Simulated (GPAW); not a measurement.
Planning a run of GPAW 26.7.0 on SnO2 (Cassiterite). The input:

```python
import json
import numpy as np
from gpaw.mpi import world
from gpaw import GPAW

calc = GPAW('gs.gpw').fixed_density(kpts={'size': (6, 6, 8), 'gamma': True},
    nbands=92,
    convergence={'bands': 79},
    txt='nscf.txt')
calc.write('full.gpw', mode='all')
res = {}
kpts = calc.get_ibz_k_points()
res['kpts'] = kpts
res['eigenvalues'] = [calc.get_eigenvalues(kpt=k) for k in range(len(kpts))]
res['n_electrons'] = calc.get_number_of_electrons()

if world.rank == 0:
    with open('result.json', 'w') as f:
        json.dump(res, f, default=lambda x: x.tolist())
```

```sh
mpirun -n 12 gpaw python run.py
```

The stored states that it reads are on a 6×6×8 mesh. The structure is tetragonal, space group P4_2/mnm (No. 136). The conventional cell has a = 4.738 Å, b = 4.738 Å, c = 3.187 Å, α = 90.00°, β = 90.00°, γ = 90.00°. Sn has 6 O at 2.05 to 2.06 Å nearest. Nearest to O lie 3 Sn at 2.05 to 2.06 Å. Farther neighbours and most contacts between anions are not listed.

Question: How long will it take on 12 MPI ranks of Arm Neoverse V1, shared host, and how much memory?

It took 1.8 min; on shared hardware allow 54 s to 3.6 min. Peak host memory was 2.2 GiB.

[Paths, hosts, dates, memory and timing lines, banners, echoed tables and standing remarks are left out of the program output.]

[Logs are printed without paths, hosts, clocks, repeated set-up lines and the standing remarks that a program may print on its own settings, such as how far it seeks lower states.]

[Runs of the session that timed out or met a known fault of the program may be left out.]

[Hosts, paths, dates, database ids (printed as entryN), source tags and the programs' standing remarks are cut or masked in the printed files.]
